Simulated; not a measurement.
# Wachtman's law for the isothermal bulk modulus of zincblende BP, carried to 800 K

I want a short formula for the bulk modulus of boron phosphide in a hot part, where it enters thermal stresses and the equation of state. I have quasi-harmonic moduli at zero temperature and from 300 to 600 K. I fit Wachtman's law to them, take the temperature coefficient at 300 K, and test the law on the 800 K value, which I keep out of the fit.

## Why the modulus should follow the thermal energy

I start from the Mie-Grüneisen pressure

$$P(V,T)=P_c(V)+\frac{\gamma U(T,V)}{V},$$

with the zero-point part counted in $P_c$, so that $U$ vanishes at $T=0$. One Grüneisen parameter $\gamma$ stands for all modes, which is the first approximation. The modulus is $B=-V(\partial P/\partial V)_T$.

Heating at zero pressure swells the crystal by $\Delta V/V\approx\gamma U/(VB)$, which lowers $B$ by $B'\gamma U/V$, where $B'=dB/dP$. The volume derivative of the thermal pressure gives the rest. With $q=d\ln\gamma/d\ln V$ and frequencies that depend on volume alone, to first order in $U$,

$$B_0-B\approx\frac{\gamma}{V}\left[(B'-1+q)\,U+\gamma\,(TC_V-U)\right].$$

The second term is $3\gamma U$ in the cold Debye limit and tends to a constant when hot. I treat the whole bracket as proportional to $U$, which is Anderson's argument and the second approximation.

For $N$ atoms with a Debye spectrum, the hot limit is

$$U=3Nk_BT\left(1-\frac{3\theta}{8T}+\frac{\theta^2}{20T^2}-\dots\right).$$

Wachtman's form

$$B=B_0-b_WT\,e^{-T_0/T}$$

vanishes fast when cold, though exponentially instead of as $T^4$. When hot it tends to $B_0+b_WT_0-b_WT$, so $T_0$ should be of the order of $3\theta/8$. Taking logarithms, with $B$ in GPa and $T$ in K,

$$Y=\ln\frac{10^3(B_0-B)}{T}=a+bX,\qquad X=\frac{10^3}{T},$$

where $a=\ln(10^3b_W)$, with $b_W$ in GPa/K, and $b=-T_0/10^3$.

## The fit

The moduli are computed with the r2SCAN functional. The starting structure came from the Crystallography Open Database.

| quantity | symbol | value | unit | origin |
| --- | --- | --- | --- | --- |
| bulk modulus at zero temperature, zero-point motion included | $B_0$ | 166.05 | GPa | computed [1] |
| withheld temperature | $T^*$ | 800 | K | setting of the series |
| modulus at 500 K (from the table) | $B_1$ | 162.87 | GPa | computed [1] |
| modulus at 600 K (from the table) | $B_2$ | 161.74 | GPa | computed [1] |

[1] Computed: unnamed code, DFT r2SCAN, scalar-relativistic, plane waves, PAW.

Fitted rows; u = X less its mean, w = Y less its mean; the sums of the last two columns are S_xx and S_xy (computed: unnamed code, DFT r2SCAN, scalar-relativistic, plane waves, PAW):

| T (K) | B (GPa) | X | Y | u | w | u² | u·w |
| --- | --- | --- | --- | --- | --- | --- | --- |
| 300 | 164.92 | 3.333 | 1.326 | 0.9580 | −0.3755 | 0.9178 | −0.35973 |
| 400 | 163.95 | 2.500 | 1.658 | 0.1250 | −0.0435 | 0.0156 | −0.00544 |
| 500 | 162.87 | 2.000 | 1.850 | −0.3750 | 0.1485 | 0.1406 | −0.05569 |
| 600 | 161.74 | 1.667 | 1.972 | −0.7080 | 0.2705 | 0.5013 | −0.19151 |
| sum |  | 9.500 | 6.806 |  |  | 1.5753 | −0.61237 |
| mean |  | 2.3750 | 1.7015 |  |  |  |  |

Least squares gives the slope and the intercept:

$$b=\frac{S_{xy}}{S_{xx}}=\frac{-0.61237}{1.5753}=-0.3887$$

$$a=\bar Y-b\bar X=1.7015+0.3887\times2.3750=2.6247$$

The parameters of the law are then

$$b_W=e^{2.6247}=13.8\ \text{MPa/K},\qquad T_0=10^3\times0.3887=389\ \text{K}.$$

Read as $3\theta/8$, this $T_0$ means a Debye temperature of roughly 1000 K, reasonable for light atoms on stiff bonds.

Residuals of the line, Y less (intercept + slope × X) (arithmetic):

| X | Y | line | residual |
| --- | --- | --- | --- |
| 3.333 | 1.326 | 1.3292 | −0.0032 |
| 2.500 | 1.658 | 1.6529 | 0.0051 |
| 2.000 | 1.850 | 1.8473 | 0.0027 |
| 1.667 | 1.972 | 1.9767 | −0.0047 |

The end rows lie below the line and the middle rows above it. The residual at 300 K could by itself be rounding, since the fall there is only about 1 GPa and the moduli are printed to 0.01 GPa. The scatter is the root of the sum of squared residuals over $n-2=2$, which gives $s=0.0057$.

## The coefficient at 300 K

With $e^{-389/300}=0.2734$,

$$B_{300}=166.05-13.8\times10^{-3}\times300\times0.2734=164.9\ \text{GPa}.$$

This returns a fitted row and tests nothing. Differentiating the law gives

$$\mathrm{TC}_B=\frac1B\frac{dB}{dT}=-\frac{b_We^{-T_0/T}(1+T_0/T)}{B}$$

$$\mathrm{TC}_B=-\frac{0.003773\times(1+389/300)}{164.9}=-52.6\times10^{-6}\ \text{K}^{-1}.$$

## The prediction for 800 K

Here $X^*=10^3/800=1.250$, outside the fitted range, and

$$\Delta B^*=\frac{800\times e^{2.6247-0.3887\times1.250}}{10^3}=\frac{800\times e^{2.139}}{10^3}=6.79\ \text{GPa}.$$

The predicted modulus is $166.05-6.79=159.26$ GPa. As a rival I draw a straight line through the two hottest fitted rows:

$$\Delta B^*_{\rm lin}=166.05-161.74+0.01130\times200=6.57\ \text{GPa}.$$

The standard error of $Y$ at the withheld point is

$$\sigma_{\rm pred}=s\sqrt{1+\frac14+\frac{(X^*-\bar X)^2}{S_{xx}}}=0.0057\sqrt{1.25+0.8034}=0.0082,$$

or about 0.8 % of the fall. The scatter of computed rows is misfit and rounding, so I use this as a guide without a confidence level.

| step | symbol | value | unit |
| --- | --- | --- | --- |
| slope | $b$ | −0.3887 | – |
| intercept | $a$ | 2.6247 | – |
| scatter about the line | $s$ | 0.0057 | – |
| limiting slope b | $b_W$ | 13.8 | MPa/K |
| Wachtman temperature | $T_0$ | 389 | K |
| modulus at 300 K | $B_{300}$ | 164.9 | GPa |
| temperature coefficient (1/B)dB/dT at 300 K | $\mathrm{TC}_B$ | −52.6 | 10⁻⁶/K |
| X at the withheld temperature | $X^*$ | 1.250 | – |
| predicted fall B₀ − B, Wachtman | $\Delta B^*$ | 6.79 | GPa |
| predicted fall, straight line through the two hottest fitted rows | $\Delta B^*_{\rm lin}$ | 6.57 | GPa |
| standard error of Y at the withheld row | $\sigma_{\rm pred}$ | 0.0082 | – |

| quantity | estimate | reference | unit | estimate less reference |
| --- | --- | --- | --- | --- |
| fall of the modulus at 800 K, Wachtman | 6.79 | 6.66 (a) | GPa | +0.13 (+2.0 %) |
| the same, straight line | 6.57 | 6.66 (a) | GPa | −0.090 (−1.4 %) |
| modulus at 300 K, against measurement (isothermal B0 from Vinet fit to p-V data up to 55 GPa) | 164.9 | 179 (b) | GPa | −14 (−7.9 %) |

(a) Full calculation of the withheld temperature, by the program, DFT r2SCAN, scalar-relativistic, plane waves, PAW.

(b) Measured: "Equation of state of single-crystal cubic boron phosphide" (2014, arXiv:1407.1677); 300 K; single-crystal synchrotron XRD in diamond anvil cell; flux-grown single crystal in Ne pressure medium; 300 K value from Vinet equation-of-state fit to p-V data up to 55 GPa; correlated with B0'; stated uncertainty 0.56 %.

## What the 800 K miss says

Wachtman's law overshoots the computed fall by 2.0 %, more than twice the guide error. On the modulus itself that is only 0.13 GPa. The straight line does slightly better, from the other side. The rows I had left aside show how the two part from the computed curve.

Further members of the series, neither fitted nor withheld (colder, or next to the withheld row) (computed: unnamed code, DFT r2SCAN, scalar-relativistic, plane waves, PAW):

| T (K) | B (GPa) |
| --- | --- |
| 100 | 166.01 |
| 200 | 165.66 |
| 700 | 160.57 |

The modulus drops by 1.13 GPa from 500 to 600 K and by about 1.2 GPa over each of the next two steps of 100 K. The computed curve is a little steeper beyond 600 K than before it, so the straight line falls short, but its slope levels off sooner than Wachtman's law allows. The same table supports the coefficient: between 200 and 400 K the modulus falls on average by about 8.6 MPa/K, against about 8.7 MPa/K from the law at 300 K.

Two approximations could be at fault: the exponential form for the thermal energy, or the proportionality between softening and that energy. If the softening were strictly proportional to $U$, the plot would follow

$$Y=\ln\frac{U}{T}+\text{constant}.$$

The heat capacity from the full calculation decides between them. Integrated to give $U$ and fitted over the same four temperatures, it yields a line that lies slightly below the true energy at 800 K, so the exponential form alone would make the law undershoot. The overshoot comes from the proportionality: the computed softening per unit of thermal energy shrinks by six or seven per cent between 300 and 800 K. The term in $TC_V-U$ acts in this direction, since its share falls on heating. The Grüneisen parameter, which I took as constant, grows with temperature in the full calculation and by itself would act the other way.

For BP even 800 K is not yet the hot limit: the computed heat capacity is still several per cent below its classical value, because the stiffest modes are only partly excited. The test concerns the law against quasi-harmonic theory. Anharmonicity at fixed volume is absent from both, so the real crystal could depart from them at 800 K.

## The measured modulus

At 300 K the computed modulus is 14 GPa below the measured one, far outside the stated 0.56 %. Both are isothermal, so no adiabatic correction is due. Thermal softening cannot be the cause, since the whole computed fall to 300 K is 1.13 GPa. The main suspects are the static stiffness given by the functional and the measured value itself. The latter comes from a Vinet fit up to 55 GPa, in which the modulus is correlated with its pressure derivative: too low a derivative would raise the modulus. I cannot apportion the gap between them. If the measured modulus is right and $dB/dT$ is unchanged, the size of $\mathrm{TC}_B$ drops by about 8 %, a larger doubt than the fit brings at 300 K.

Wall times in the study that this comes from, which may hold more runs than are used here (r2SCAN, BP, 2 atoms), all on 4 threads of Arm Neoverse V2, shared host:

| run | k-mesh | cutoff | q-mesh | wall time |
| --- | --- | --- | --- | --- |
| cell relaxation | 10×10×10 | 500 eV | – | 2.5 s |
| cell relaxation | 12×12×12 | 500 eV | – | 1.8 s |
| DFPT phonons and thermal expansion | 12×12×12 | 580 eV | 4×4×4 | 33 min |
